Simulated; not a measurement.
# How settings change the result for amorphous Si (132 atoms)

Aim: see how far forces, energy, pressure and gap of amorphous Si (132 atoms) move when the settings change, and what each change costs.

Main program and level: unnamed code; Kohn-Sham DFT, PBE, PAW (set soft_2), plane waves.

Measured values to set the calculation against. Si-Si coordination number quoted from the high-resolution X-ray diffraction study of Laaziri et al (as quoted in “Relationship between diffraction peak, network topology, and amorphous-forming ability in silicon and silica”, 2021, PMC8590056): number of Si about Si 3.9.

## (1) The starting structure

The cell holds 132 atoms: 132 Si. Cell: a = 13.966 Å, b = 13.966 Å, c = 13.966 Å, α = 90.0°, β = 90.0°, γ = 90.0°. 132 atoms (132 Si) placed at random at 2.26 g/cm³, melted at 2500 K for 20 ps at fixed volume with the modified Tersoff potential (Kumagai, Izumi, Hara and Sakai, Comput. Mater. Sci. 39, 457 (2007)). Quenched from 2500 K to 300 K at 20 K/ps and fixed volume, held 5 ps. The starting density is a measured one.

What the set-up can't give: The quench rate of 20 K/ps far exceeds what a furnace or splat quench reaches, so expect more defects and frozen-in strain than in a real sample. The starting topology of bonds comes from the classical model, and needn't be the one that DFT or experiment would give. Sampling is at Γ alone, for a cell whose shortest periodic width is 14 Å.

## (2) Plane-wave single point

The first run fixes the reference, at a cutoff of 420 eV.

Contents of input.yaml:

```yaml
crystal:
  lattice:
    - [13.9657, 0.0, 0.0]
    - [0.0, 13.9657, 0.0]
    - [0.0, 0.0, 13.9657]
  atoms:
    - { symbol: Si, position: [0.10027, 0.18563, 0.34602] }
    - { symbol: Si, position: [0.10183, 0.00131, 0.80799] }
    - { symbol: Si, position: [0.18934, 0.13949, 0.12572] }
    - { symbol: Si, position: [0.22392, 0.30982, 0.13403] }
    - { symbol: Si, position: [0.63759, 0.77422, 0.16738] }
    - { symbol: Si, position: [0.70201, 0.07499, 0.07649] }
    - { symbol: Si, position: [0.79285, 0.83523, 0.208] }
    - { symbol: Si, position: [0.71664, 0.80622, 0.77277] }
    - { symbol: Si, position: [0.90517, 0.71504, 0.90413] }
    - { symbol: Si, position: [0.84672, 0.15491, 0.67917] }
    - { symbol: Si, position: [0.70536, 0.08808, 0.90211] }
    - { symbol: Si, position: [0.2578, 0.14578, 0.59168] }
    - { symbol: Si, position: [0.3517, 0.61308, 0.59642] }
    - { symbol: Si, position: [0.97591, 0.47501, 0.83446] }
    - { symbol: Si, position: [0.60333, 0.50805, 0.13682] }
    - { symbol: Si, position: [0.9836, 0.99255, 0.50279] }
    - { symbol: Si, position: [0.24551, 0.15188, 0.93453] }
    - { symbol: Si, position: [0.4449, 0.19723, 0.40643] }
    - { symbol: Si, position: [0.37652, 0.89543, 0.60937] }
    - { symbol: Si, position: [0.02977, 0.84031, 0.20432] }
    - { symbol: Si, position: [0.26606, 0.31321, 0.56694] }
    - { symbol: Si, position: [0.92016, 0.71641, 0.54814] }
    - { symbol: Si, position: [0.05936, 0.74881, 0.84086] }
    - { symbol: Si, position: [0.95944, 0.11263, 0.04186] }
    - { symbol: Si, position: [0.1647, 0.793, 0.95782] }
    - { symbol: Si, position: [0.8427, 0.9948, 0.10433] }
    - { symbol: Si, position: [0.99706, 0.2594, 0.48756] }
    - { symbol: Si, position: [0.22905, 0.64877, 0.01989] }
    - { symbol: Si, position: [0.44811, 0.92894, 0.45151] }
    - { symbol: Si, position: [0.96428, 0.86185, 0.61484] }
    - { symbol: Si, position: [0.99658, 0.13523, 0.59885] }
    - { symbol: Si, position: [0.91115, 0.24791, 0.95304] }
    [... 94 atom lines left out ...]
    - { symbol: Si, position: [0.23578, 0.53527, 0.70118] }
    - { symbol: Si, position: [0.51317, 0.86394, 0.22531] }
    - { symbol: Si, position: [0.08858, 0.39281, 0.07175] }
    - { symbol: Si, position: [0.63748, 0.01561, 0.76756] }
    - { symbol: Si, position: [0.85621, 0.13524, 0.84292] }
    - { symbol: Si, position: [0.26984, 0.36982, 0.72658] }
kpoints:
  mp_grid: { grid: [1, 1, 1] }
hamiltonian:
  xc: pbe
scf:
  occupations: { method: gaussian, width: 0.025 }
output:
  forces: true
  stress: true
  populations: true
  dos:
    method: { smearing: { sigma: 0.08 } }
    de: 0.1
    projected: { site_lists: { Si: [Si] } }
  eigenvalues: true
  write_density: true
  write_potential: true
  volumetric_format: npy
```

Launch:

```
dft run input.yaml --threads 4 --pin off --max-ram 8192MiB --backend cpu --events-out ev --progress --plain --runs-dir out
```

Numbers of over 12 decimals in the logs are rounded to 6 here.

Log:

```text
Engine: dft, x86_64-unknown-linux-gnu
Pseudopotentials: kind: paw
Pseudopotential: Si, paw, valence charge 4, recommended cutoff 420 eV (normal), Si.paw
[... 5 lines on functional and potentials left out ...]
Crystal: 132 atoms, lattice volume = 2723.881 Å³
Basis set: ecut = 420 eV, 52971 PW (Γ), exchange–correlation on 192×192×192 points (8 copies of the dense FFT grid, shifted against one another)
Bands: 396, of which v1, the nominal top of the filled ones, is band 264 counted from 1 (263 counted from 0)
Symmetry: 1 space group operations
Space group: P1 (ITA 1), of the structure as read, at distance tolerance 1.4e-4 Å
k-points: 1
[... 3 lines on functional and potentials left out ...]
Initial density: superposition of atomic densities (neutral atoms: chi_scale 0, normalization atom), corrected by the library's trained network
Initial wavefunctions: pseudopotential atomic-orbital guess
Functional: x = pbe(κ = 0.804, μ = 0.219515), c = pbe(β = 0.066725)
SCF iter   1: F=—  HF=-83892.936874 eV  |F-HF|=—  |Δ(HF+E_count)|=         —  Δρ=3.51e-3  dr2=1.17e0  ethr=1.77e-3  ⟨swp⟩=6.0  Hψ=1840  notcnv=0  defer=62
preconditioner: auto → Resta (q_TF=auto, 2.076 Å⁻¹)  ε∞=5.7  [insulator: Δε(μ)=0.109 eV  Ē_g=7.518 eV  σ=0.025 eV  W_gap=1.00  n_scr=436 (ndim 8)  ℏωp=16.3 eV  f_vac=0.001  D(μ)=0.76/eV (n_scr^D=0)  ε∞_Penn≈5.7]
SCF iter   2: F=—  HF=-83892.811322 eV  |F-HF|=—  |Δ(HF+E_count)|=   1.26e-1  Δρ=1.87e-3  dr2=2.16e-1  ethr=2.21e-4  ⟨swp⟩=2.0  Hψ=457  notcnv=0  defer=100
SCF iter   3: F=—  HF=-83892.786557 eV  |F-HF|=—  |Δ(HF+E_count)|=   2.48e-2  Δρ=3.93e-4  dr2=8.95e-3  ethr=4.09e-5  ⟨swp⟩=2.0  Hψ=417  notcnv=0  defer=121
SCF iter   4: F=—  HF=-83892.788529 eV  |F-HF|=—  |Δ(HF+E_count)|=   1.97e-3  Δρ=1.44e-4  dr2=2.02e-3  ethr=1.70e-6  ⟨swp⟩=3.0  Hψ=613  notcnv=0  defer=121
SCF iter   5: F=—  HF=-83892.789012 eV  |F-HF|=—  |Δ(HF+E_count)|=   4.83e-4  Δρ=4.83e-5  dr2=2.33e-4  ethr=3.82e-7  ⟨swp⟩=3.0  Hψ=494  notcnv=0  defer=121
SCF iter   6: F=—  HF=-83892.789150 eV  |F-HF|=—  |Δ(HF+E_count)|=   1.39e-4  Δρ=1.75e-5  dr2=3.68e-5  ethr=4.42e-8  ⟨swp⟩=2.0  Hψ=420  notcnv=0  defer=121
SCF iter   7: F=—  HF=-83892.789727 eV  |F-HF|=—  |Δ(HF+E_count)|=   5.77e-4  Δρ=1.07e-5  dr2=1.81e-5  ethr=6.97e-9  ⟨swp⟩=2.0  Hψ=574  notcnv=0  defer=121
SCF iter   8: F=—  HF=-83892.789729 eV  |F-HF|=—  |Δ(HF+E_count)|=   1.99e-6  Δρ=3.01e-6  dr2=9.26e-7  ethr=3.43e-9  ⟨swp⟩=2.0  Hψ=302  notcnv=0  defer=121
SCF iter   9: F=—  HF=-83892.789730 eV  |F-HF|=—  |Δ(HF+E_count)|=   6.50e-7  Δρ=1.13e-6  dr2=1.63e-7  ethr=1.75e-10  ⟨swp⟩=2.0  Hψ=421  notcnv=0  defer=121
SCF iter  10: F=-83892.789730 eV  HF=-83892.789730 eV  |F-HF|=6.55e-10  |Δ(HF+E_count)|=   8.43e-8  Δρ=4.06e-7  dr2=1.97e-8  ethr=1.89e-11  ⟨swp⟩=22.0  Hψ=3427  notcnv=0
SCF 1 converged in 10 iterations: F = -83892.789730 eV  dr2 = 1.97e-8
  greatest PAW one-centre occupation: 0.665 electrons in one spin orbital (limit 2), on the Si atom at site 45 (counted from 0), in its partial waves of l = 0
SCF converged after 10 iterations
Free energy (F): -83892.789730 eV
Harris-Foulkes:  -83892.789730 eV  (|F-HF|=6.55e-10)
Internal energy: -83892.786706 eV  (E = F + TS)
E sigma→0 (E₀):  -83892.788218 eV
Entropy (-TS):   -0.003024 eV (-0.023 meV/atom)
Fermi energy:    6.226369 eV
--- Per-component energies (eV) ---
  E_band       = 498.890122
  E_kinetic    = 5263.076095
  E_local      = -4535.396785  (includes V_loc(G=0)·N_el)
  E_nonlocal   = 3405.328535
  E_hartree    = 1405.072876
  E_xc         = -7258.362575
  E_vxc        = -6134.447737  (∫ρ·V_xc dr)
  E_paw        = -67668.491619  (= ΣΔE_a)
  E_vpaw       = -309.816038  (= ΣTr[D̂ρ^β])
  E_aug_tail   = 0.000833  (compensation charges beyond the density's cutoff)
  E_ewald      = -14504.014066
  E_smearing   = -0.003024  (= −TS)
  E_closure    = 0.000000  (closes the sum)
  Σ components = -83892.789730   (vs F -83892.789730, Δ=0.00e0)
--- Forces (eV/Å), atoms counted from 1 ---
  atom   1  Si     0.46903253    -0.09980114     0.54348376
  atom   2  Si     0.48886894    -0.19616454    -0.46090512
  atom   3  Si    -0.34544669     0.79595448    -0.00419734
  atom   4  Si     0.32946453    -0.26651893     0.18463326
  atom   5  Si     0.60803686    -0.38974082     0.11314944
  atom   6  Si    -0.91013657     0.25883754     0.63252677
  atom   7  Si    -0.58976419    -0.17219905     0.22827017
  atom   8  Si    -0.06696116     0.87727009     0.22652331
  atom   9  Si    -0.11641244    -0.15592137     0.64656801
  atom  10  Si    -0.22472061    -0.08738749    -0.59390118
  atom  11  Si     0.19376167     0.45514192    -0.06755130
  atom  12  Si    -0.67603137    -0.55089297     0.26123265
  atom  13  Si    -0.60471123     0.10678242    -0.57016423
  atom  14  Si    -0.03838455    -0.51870110     0.09178590
[...]
atom 131  Si     0.09149314    -0.41765323     0.38906610
  atom 132  Si     0.55044450     0.16038368     0.64274737
  max |Σ_I F_I| component: 1.98e-5 eV/Å
--- Stress (GPa, compression-positive) ---
       -0.356018       0.618773       0.083311
        0.618773      -0.313316       0.894136
        0.083311       0.894136      -0.671109
  P = ⅓ Tr σ = -0.4468 GPa (-4.468 kbar)
--- Band table (eV) ---
  k-point 0: bands = ["-6.1726", "-5.6638", "-5.6332", "-5.5868", [... 380 levels ...], "9.8068", "9.8342", "9.8606", "9.8955", "9.9066", "9.9259", "9.9610", "9.9725", "9.9929", "10.0143", "10.0204", "10.0491"]
--- Löwdin populations: 132 sites ---
  site symbol       q [e]
     0     Si      3.9581
     1     Si      3.9695
     2     Si      3.9214
[...]
131     Si      3.9618
  spilling = 0.011490 (of n_electrons = 528.000000)
```

Elapsed: 44 s, on 4 threads of AMD EPYC 7B13 (Zen 3), shared host; peak memory 3.1 GiB.

The run gave:

- free energy: -83892.7897 eV
- free energy per atom: -635.5514 eV/atom
- SCF cycles: 10
- pressure: -0.4468 GPa
- r.m.s. force component: 0.4785 eV/Å
- longest force: 2.207 eV/Å
- Fermi energy: 6.226 eV
- spacing of highest filled and lowest empty level: 0.0747 eV
- spilling of the projection: 0.01149

The r.m.s. force component of 0.48 eV/Å and the pressure of -0.45 GPa set the scale for the differences below.

## (3) Functional HSE06

HSE06 mixes in a quarter of exact exchange at short range, which counters self-interaction, at a higher cost.

This step: Kohn-Sham DFT, HSE06, PAW (set soft_2), plane waves.

input.yaml, as its differences from that of step 2:

```diff
@@ -10,3 +10,3 @@
 hamiltonian:
-  xc: pbe
+  xc: hse06
 scf:
@@ -22,4 +22 @@
   eigenvalues: true
-  write_density: true
-  write_potential: true
-  volumetric_format: npy
```

Log:

```text
Warning: output.stress: scf.convergence.dr2_threshold = 1e-7 eV (the SCF's general default) is looser than the 1.6e-9 eV advised for a printed stress (1e-10 eV for each atom of the cell: 132, of which 16 are counted). What an SCF threshold leaves in a stress goes as its square root, and in the free energy as the threshold itself, and one threshold admits the most on a small cell: [...]
Warning: output.stress: scf.exx.energy_threshold = 1e-6 eV is looser than the 1.6e-7 eV advised for a stress under a hybrid functional (1e-8 eV for each atom of the cell: 132, of which 16 are counted). Every SCF of the exchange loop can meet its threshold on dr2 while the loop round them stops early: [...]
Engine: dft, x86_64-unknown-linux-gnu
Pseudopotentials: kind: paw
Pseudopotential: Si, paw, valence charge 4, recommended cutoff 420 eV (normal), Si.paw
[... 5 lines on functional and potentials left out ...]
Error: memory limit exceeded: the `exchange build` phase needs 11.82 GiB against the run's memory maximum of 8.00 GiB (the exchange builds sum over pairs of orbitals there, since a memory limit declined their separable form; under a limit of 9.00 GiB or more they keep it and this SCF can start, though a later check can ask for more); [...]
with nothing else changed it takes a maximum of at least 9.00 GiB: --max-ram 9.00GiB where that set the maximum, else more of the term that did, and with no share typed, where 9.00 GiB is over 0.8 of the host's memory or its container's limit, [...]
```

Run time: 33 s. Hardware: 4 threads; peak memory 0.42 GiB.

The run ended with an error.

The program's message: “Error: memory limit exceeded: the `exchange build` phase needs 11.82 GiB against the run's memory maximum of 8.00 GiB (the exchange builds sum over pairs of orbitals there, since a memory limit declin …”

The refusal is over memory: the job needs 11.82 GiB where 8.00 GiB were allowed.

## (4) Functional HSE06

After the refusal for memory the run is tried again with basis.xc_grid typed, in the hope of saving memory. Against the reference, the functional becomes HSE06 and the exchange-correlation grid changes.

input.yaml, as its differences from that of step 3:

```diff
@@ -22 +22,3 @@
   eigenvalues: true
+basis:
+  xc_grid: 1
```

Log:

```text
Warning: output.stress: scf.convergence.dr2_threshold = 1e-7 eV (the SCF's general default) is looser than the 1.6e-9 eV advised for a printed stress (1e-10 eV for each atom of the cell: 132, of which 16 are counted). What an SCF threshold leaves in a stress goes as its square root, and in the free energy as the threshold itself, and one threshold admits the most on a small cell: [...]
Warning: output.stress: scf.exx.energy_threshold = 1e-6 eV is looser than the 1.6e-7 eV advised for a stress under a hybrid functional (1e-8 eV for each atom of the cell: 132, of which 16 are counted). Every SCF of the exchange loop can meet its threshold on dr2 while the loop round them stops early: [...]
Engine: dft, x86_64-unknown-linux-gnu
Pseudopotentials: kind: paw
Pseudopotential: Si, paw, valence charge 4, recommended cutoff 420 eV (normal), Si.paw
[... 5 lines on functional and potentials left out ...]
Error: memory limit exceeded: the `exchange build` phase needs 11.66 GiB against the run's memory maximum of 8.00 GiB (the exchange builds sum over pairs of orbitals there, since a memory limit declined their separable form; under a limit of 8.84 GiB or more they keep it and this SCF can start, though a later check can ask for more); [...]
with nothing else changed it takes a maximum of at least 8.84 GiB: --max-ram 8.84GiB where that set the maximum, else more of the term that did, and with no share typed, where 8.84 GiB is over 0.8 of the host's memory or its container's limit, [...]
```

It took 34 s on 4 threads; peak memory 0.42 GiB.

The run ended with an error.

The program's message: “Error: memory limit exceeded: the `exchange build` phase needs 11.66 GiB against the run's memory maximum of 8.00 GiB (the exchange builds sum over pairs of orbitals there, since a memory limit declin …”

The refusal is over memory: the job needs 11.66 GiB where 8.00 GiB were allowed.

## (5) Functional r2SCAN (500 eV)

The meta-GGA r2SCAN uses the kinetic energy density as well as the density and its gradient. Besides, the cutoff goes from 420 to 500 eV.

This step: Kohn-Sham DFT, r2SCAN, PAW (set soft_2), plane waves.

input.yaml, as its differences from that of step 4:

```diff
@@ -10,3 +10,3 @@
 hamiltonian:
-  xc: hse06
+  xc: r2scan
 scf:
@@ -22,3 +22 @@
   eigenvalues: true
-basis:
-  xc_grid: 1
```

Log:

```text
[...]
Crystal: 132 atoms, lattice volume = 2723.881 Å³
Basis set: ecut = 500 eV, 68999 PW (Γ), exchange–correlation on 432×432×432 points (64 copies of the dense FFT grid, shifted against one another)
Bands: 396, of which v1, the nominal top of the filled ones, is band 264 counted from 1 (263 counted from 0)
Symmetry: 1 space group operations
[...]
k-points: 1
[...]
SCF iter   1: F=—  HF=-84315.994985 eV  |F-HF|=—  |Δ(HF+E_count)|=         —  Δρ=5.31e-3  dr2=1.56e0  dr2_τ=7.09e-1  ethr=1.77e-3  ⟨swp⟩=6.0  Hψ=1840  notcnv=0  defer=71
[...]
SCF iter  12: F=—  HF=-84316.961646 eV  |F-HF|=—  |Δ(HF+E_count)|=   5.73e-8  Δρ=7.47e-7  dr2=1.26e-7  dr2_τ=3.35e-10  ethr=1.89e-11  ⟨swp⟩=17.0  Hψ=2479  notcnv=0
SCF iter  13: F=-84316.961646 eV  HF=-84316.961646 eV  |F-HF|=5.22e-9  |Δ(HF+E_count)|=   2.24e-9  Δρ=3.07e-7  dr2=1.10e-8  dr2_τ=3.99e-11  ethr=1.89e-11  ⟨swp⟩=3.0  Hψ=809  notcnv=0
SCF 1 converged in 13 iterations: F = -84316.961646 eV  dr2 = 1.10e-8
[...]
SCF converged after 13 iterations
Free energy (F): -84316.961646 eV
[...]
Internal energy: -84316.960881 eV  (E = F + TS)
E sigma→0 (E₀):  -84316.961264 eV
Entropy (-TS):   -0.000765 eV (-0.006 meV/atom)
Fermi energy:    6.255091 eV
[...]
Σ components = -84316.961646   (vs F -84316.961646, Δ=0.00e0)
--- Forces (eV/Å), atoms counted from 1 ---
  atom   1  Si     0.63721828    -0.12997993     0.57137809
  atom   2  Si     0.56872963    -0.18427852    -0.54553565
  atom   3  Si    -0.33510173     0.90246217     0.04531902
  atom   4  Si     0.30746206    -0.30006944     0.25452897
[...]
atom 132  Si     0.63302973     0.23582180     0.62294218
  max |Σ_I F_I| component: 1.29e-5 eV/Å
--- Stress (GPa, compression-positive) ---
       -1.541627       0.713222       0.078960
        0.713222      -1.418058       1.007869
        0.078960       1.007869      -1.805515
  P = ⅓ Tr σ = -1.5884 GPa (-15.884 kbar)
--- Band table (eV) ---
[...]
--- Löwdin populations: 132 sites ---
  site symbol       q [e]
     0     Si      3.9552
     1     Si      3.9624
     2     Si      3.9170
[...]
131     Si      3.9584
  spilling = 0.011951 (of n_electrons = 528.000000)
```

It took 1.7 min on 4 threads; peak memory 7.1 GiB.

Forces differ from the reference by 66 meV/Å r.m.s., 14 % of their size; the pressure by -1.1 GPa and the level spacing by +0.020 eV. It took 1.7 min and 13 cycles; the reference's time can't be set against it, since the two runs asked for unlike analyses.

## (6) Functional LDA

LDA has no gradient correction and tends to overbind.

This step: Kohn-Sham DFT, LDA, PAW (set soft_2), plane waves.

input.yaml, as its differences from that of step 5:

```diff
@@ -10,3 +10,3 @@
 hamiltonian:
-  xc: r2scan
+  xc: lda
 scf:
```

Log:

```text
[...]
Crystal: 132 atoms, lattice volume = 2723.881 Å³
Basis set: ecut = 420 eV, 52971 PW (Γ)
Bands: 396, of which v1, the nominal top of the filled ones, is band 264 counted from 1 (263 counted from 0)
Symmetry: 1 space group operations
[...]
k-points: 1
[...]
SCF iter   1: F=—  HF=-80307.681883 eV  |F-HF|=—  |Δ(HF+E_count)|=         —  Δρ=4.85e-3  dr2=1.32e0  ethr=1.77e-3  ⟨swp⟩=6.0  Hψ=1840  notcnv=0  defer=63
[...]
SCF iter   8: F=—  HF=-80307.430985 eV  |F-HF|=—  |Δ(HF+E_count)|=   2.14e-7  Δρ=1.76e-6  dr2=4.43e-7  ethr=1.02e-9  ⟨swp⟩=2.0  Hψ=300  notcnv=0  defer=121
SCF iter   9: F=-80307.430985 eV  HF=-80307.430985 eV  |F-HF|=2.35e-8  |Δ(HF+E_count)|=   6.98e-9  Δρ=5.78e-7  dr2=4.10e-8  ethr=1.89e-11  ⟨swp⟩=18.0  Hψ=2322  notcnv=0
SCF 1 converged in 9 iterations: F = -80307.430985 eV  dr2 = 4.10e-8
[...]
SCF converged after 9 iterations
Free energy (F): -80307.430985 eV
[...]
Internal energy: -80307.426383 eV  (E = F + TS)
E sigma→0 (E₀):  -80307.428684 eV
Entropy (-TS):   -0.004603 eV (-0.035 meV/atom)
Fermi energy:    6.002954 eV
[...]
Σ components = -80307.430985   (vs F -80307.430985, Δ=0.00e0)
--- Forces (eV/Å), atoms counted from 1 ---
  atom   1  Si     0.49236615    -0.07200247     0.50591776
  atom   2  Si     0.47365499    -0.18511469    -0.44856420
  atom   3  Si    -0.32650787     0.77659814     0.02451635
  atom   4  Si     0.29273679    -0.27678888     0.19392056
[...]
atom 132  Si     0.53955838     0.17841105     0.59380340
  max |Σ_I F_I| component: 3.95e-5 eV/Å
--- Stress (GPa, compression-positive) ---
       -3.504748       0.615569       0.062434
        0.615569      -3.490355       0.877756
        0.062434       0.877756      -3.865481
  P = ⅓ Tr σ = -3.6202 GPa (-36.202 kbar)
--- Band table (eV) ---
[...]
--- Löwdin populations: 132 sites ---
  site symbol       q [e]
     0     Si      3.9586
     1     Si      3.9705
     2     Si      3.9221
[...]
131     Si      3.9641
  spilling = 0.011212 (of n_electrons = 528.000000)
```

The job ended after 39 s (4 threads; peak memory 2.9 GiB; 2.4 min of CPU time).

Forces differ from the reference by 35 meV/Å r.m.s., 7.2 % of their size; the pressure by -3.2 GPa and the level spacing by -0.0074 eV.

[end of part 1 of 2]

[Logs are printed without paths, hosts, clocks, repeated set-up lines and the standing remarks that a program may print on its own settings, such as how far it seeks lower states.]

[Hosts, paths, dates, database ids (printed as entryN), source tags and the programs' standing remarks are cut or masked in the printed files.]
